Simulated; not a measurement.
# Sr_i (6-fold void) in SrAl2S4 (Cccm), charge +2, part 2 of 2

Wanted: the geometry of Sr_i (6-fold void) at charge +2 in SrAl2S4 (Cccm), and the states that it brings. We take a cell of 56 host atoms with 1 Sr put in.

Plane-wave PAW DFT, PBEsol; relaxation and single points of a defect supercell at fixed charge in a uniform background.

So far: The starting structure; Geometry, PBEsol.

## 3. Single point on the relaxed structure

Level of this step: plane-wave PAW DFT, PBEsol; single point of a charged defect supercell on the structure relaxed with PBEsol.

The relaxed structure is kept and the sampling changed to a 2×2×2 shifted mesh. This run also reports how far each state near the gap is spread.

The sampling is now a 2×2×2 shifted mesh.

qp2.point/input.yaml

```yaml
crystal:
  checkpoint: "../qp2.relax.run"
  host: checkpoint
total_charge: 2
basis:
  ecutwfc: 420
  xc_grid: 2
hamiltonian:
  xc: pbesol
kpoints:
  mp_grid: { grid: [2, 2, 2], shift: [0.5, 0.5, 0.5] }
scf:
  occupations: { method: fermi_dirac, width: 0.01 }
  max_iter: 100
output:
  forces: true
  eigenvalues: true
  charged_corrections:
    epsilon: [5.15, 4.65, 4.64]
    static_epsilon: [9.32, 8.46, 7.92]
    defect_position: [0.356364, 0.370336, 0.129664]
  eigenstates: { localisation: true }
  populations: true
checkpoint:
  read: "../qp2.relax.run"
  write: "../qp2.point.run"
  compress: false
  write_wavefunctions: false
  write_every: 100000
```

Launch:

```
dft run input.yaml --threads 4 --pin off --max-ram 7536MiB --backend cpu --events-out ev --progress --plain --runs-dir out
```

Numbers of over 12 decimals in the logs are rounded to 6 here.

What it wrote:

```text
[...]
crystal.checkpoint: the structure is that of <dir>, a `relax` run, at its step 7: its result, under pbesol at a charge of 2 e; 57 atoms read, 0 with a starting moment; crystal.structure_sha256 for this input is
[...]
Crystal: 57 atoms, lattice volume = 1277.713 Å³
Basis set: ecut = 420 eV, 24919 PW (Γ), exchange–correlation on 200×162×160 points (8 copies of the dense FFT grid, shifted against one another)
Bands: 221, of which v1, the nominal top of the filled ones, is band 164 counted from 1 (163 counted from 0)
Symmetry: 1 space group operations
[...]
k-points: 4 of 8 (time reversal used)
[...]
iter 1 solved again at ethr=7.48e-7 eV; its pass at ethr=3.10e-3 eV (dr2=2.45e-3 eV) is discarded
[...]
SCF iter   6: F=-68237.505725 eV  HF=-68237.505725 eV  |F-HF|=1.88e-8  |Δ(HF+E_count)|=   1.97e-7  Δρ=7.26e-7  dr2=1.71e-8  ethr=3.05e-11  ⟨swp⟩=4.0  Hψ=2583  notcnv=0
SCF 1 converged in 6 iterations: F = -68237.505725 eV  dr2 = 1.71e-8
[...]
SCF converged after 6 iterations
Free energy (F): -68237.505725 eV
[...]
Internal energy: -68237.505725 eV  (E = F + TS)
E sigma→0 (E₀):  -68237.505725 eV
Fermi energy:    6.369867 eV
[...]
--- Forces (eV/Å), atoms counted from 1 ---
  atom   1  Sr    -0.00038058    -0.00328009    -0.00585415
  atom   2  Sr     0.00001235    -0.00517565    -0.00198187
  [... 18 atoms left out ...]
  atom  21  Al    -0.00826201     0.01211628    -0.00378930
  [... 3 atoms left out ...]
  atom  25  S      0.01894062     0.00800166     0.00299430
  [... 6 atoms left out ...]
  atom  32  S     -0.02636422    -0.01366457    -0.00225232
  atom  33  S      0.02839507     0.00159830    -0.00740652
  [... 3 atoms left out ...]
  atom  37  S     -0.02194713    -0.00730085     0.00320321
  [... 11 atoms left out ...]
  atom  49  S      0.03049167    -0.00489083    -0.01081359
  [... 1 atom left out ...]
  atom  51  S      0.01413206    -0.00287524    -0.00418351
  [... 1 atom left out ...]
  atom  53  S     -0.02234111    -0.00155690    -0.01443342
  atom  54  S     -0.02455289    -0.00219510    -0.00699242
  [... 2 atoms left out ...]
  atom  57  Sr     0.00120814     0.00514834     0.00532122
  max |Σ_I F_I| component: 1.19e-6 eV/Å
[...]
F Makov-Payne    = n/a  (the rows are of the electrons' constant alone; dft place-levels tells what screens the charge)
[...]
--- Band table (eV) ---
[...]
[... further k-points left out ...]
--- Löwdin populations: 57 sites ---
  site symbol       q [e]
     0     Sr      8.3136
     1     Sr      8.3106
  [... 18 atoms left out ...]
    20     Al      2.4729
  [... 3 atoms left out ...]
    24      S      6.5910
  [... 6 atoms left out ...]
    31      S      6.5913
    32      S      6.5919
  [... 3 atoms left out ...]
    36      S      6.5919
  [... 11 atoms left out ...]
    48      S      6.5914
  [... 1 atom left out ...]
    50      S      6.5911
  [... 1 atom left out ...]
    52      S      6.5914
    53      S      6.5916
  [... 2 atoms left out ...]
    56     Sr      8.3496
  spilling = 0.012370 (of n_electrons = 328.000000)
```

It took 38 s on 4 threads of Intel Xeon 6975P-C (Granite Rapids), shared host; peak memory 5 GiB; 2.4 min of CPU time.

The column dr2 measures how far the density is from self-consistency, as an energy; F and HF (Harris–Foulkes) agree once it is small.

Under PBEsol at a 2×2×2 shifted mesh the largest force component on this structure is 0.04 eV/Å.

States next to the filling edge at the first k-point, on the run's own zero (eigenstates.tsv). The participation number counts the atoms that a state is spread over, of 57; bands count from 0.

```
spin  band  energy (eV)  occupation  participation  largest share on  share
both   158        4.330        2.00           20.8               S42   0.12
both   159        4.500        2.00           36.5               S46   0.05
both   160        4.553        2.00           35.1               S39   0.05
both   161        4.612        2.00           32.9               S41   0.05
both   162        4.629        2.00           34.3               S45   0.05
both   163        4.642        2.00           37.4               S26   0.04
both   164        8.063        0.00            9.4              Sr57   0.23
both   165        8.753        0.00           45.4               Sr4   0.05
both   166        8.829        0.00           47.3               Sr8   0.04
both   167        8.866        0.00           46.7               Sr8   0.04
both   168        8.894        0.00           50.1               Sr5   0.04
```

Under PBEsol at the first k-point of a 2×2×2 shifted mesh, the highest filled state is spread over 37 of 57 atoms, and the lowest empty one, 3.42 eV above it, is spread over 9 of 57 atoms.

Valence electrons by atom (Löwdin), nearest atoms first, with the excess over far atoms of the same element, which can also hold differences between inequivalent host sites (the log counts sites from 0):

```
atom  distance from the centre (Å)  electrons  excess
Sr57                          0.27      8.350   0.037
 S49                          2.85      6.591   0.041
 S33                          2.86      6.592   0.041
 S37                          2.95      6.592   0.041
 S54                          3.00      6.592   0.041
 S51                          3.10      6.591   0.040
 S53                          3.23      6.591   0.041
 S25                          3.24      6.591   0.040
```

From the caveats of place-levels on the PBEsol run of this state at a 2×2×2 shifted mesh, each cut to its opening words:

- charge +2: it parts from the run at its places by a charge that spreads by about 3.8 Å along one vector (1.6 Å or more is wide), by its potential at epsilon [5.15, 4.65, [...]
- charge +2: its displacements don't fall off away from the defect: farther atoms stand 0.073 Å off the host's places

## 4. Summary of results

- charge: +2
- total moment: none, the run has no spin polarisation
- energy gained in the first finished relaxation of this state as set up: 2.29 eV, from the start as set up
- largest displacement from the places given at the start: 0.57 Å
- neighbours of Sr57: S 3.04, S 3.04, S 3.04, S 3.04, S 3.09, S 3.09, S 3.09, S 3.09 Å
- highest filled state at the first k-point: spread over 37 of 57 atoms
- lowest empty state at the first k-point: 3.42 eV above it, spread over 9 of 57 atoms

**Reading.** At charge +2 the cell relaxes by 2.29 eV from its start (a figure that depends in part on that start) in its first finished relaxation; after the last one (PBEsol) atoms stand up to 0.57 Å from the places given at the start; at the first k-point the highest filled state is spread over 37 of 57 atoms and the lowest empty one lies 3.42 eV above it. place-levels (PBEsol) holds charge +2 at 0 μB, and puts (+2/+1) at 2.71 eV above the valence top, with a gap of 3.80 eV. The energy fell by 2.288 eV from the randomly displaced start; against the sites as typed, Sr8 ends farthest off, by 0.57 Å, once the mean shift is taken out. Against a neutral run at the same places, place-levels reads the difference in charge as wide (3.83 Å where it is widest against the cell, wide from 1.60 Å); the carrier so read can be that of either run. Limits: PBEsol makes the gap too small and tends to spread out bound carriers.

[Logs are printed without paths, hosts, clocks, repeated set-up lines and the standing remarks that a program may print on its own settings, such as how far it seeks lower states.]

[Hosts, paths, dates, database ids (printed as entryN), source tags and the programs' standing remarks are cut or masked in the printed files.]

[A defect's name tells the site on which it was built; relaxed atoms can leave that site.]

[For some hosts the program warned that the k-mesh of the response run may be too coarse for force constants and the static dielectric constant; such warnings are not shown here.]
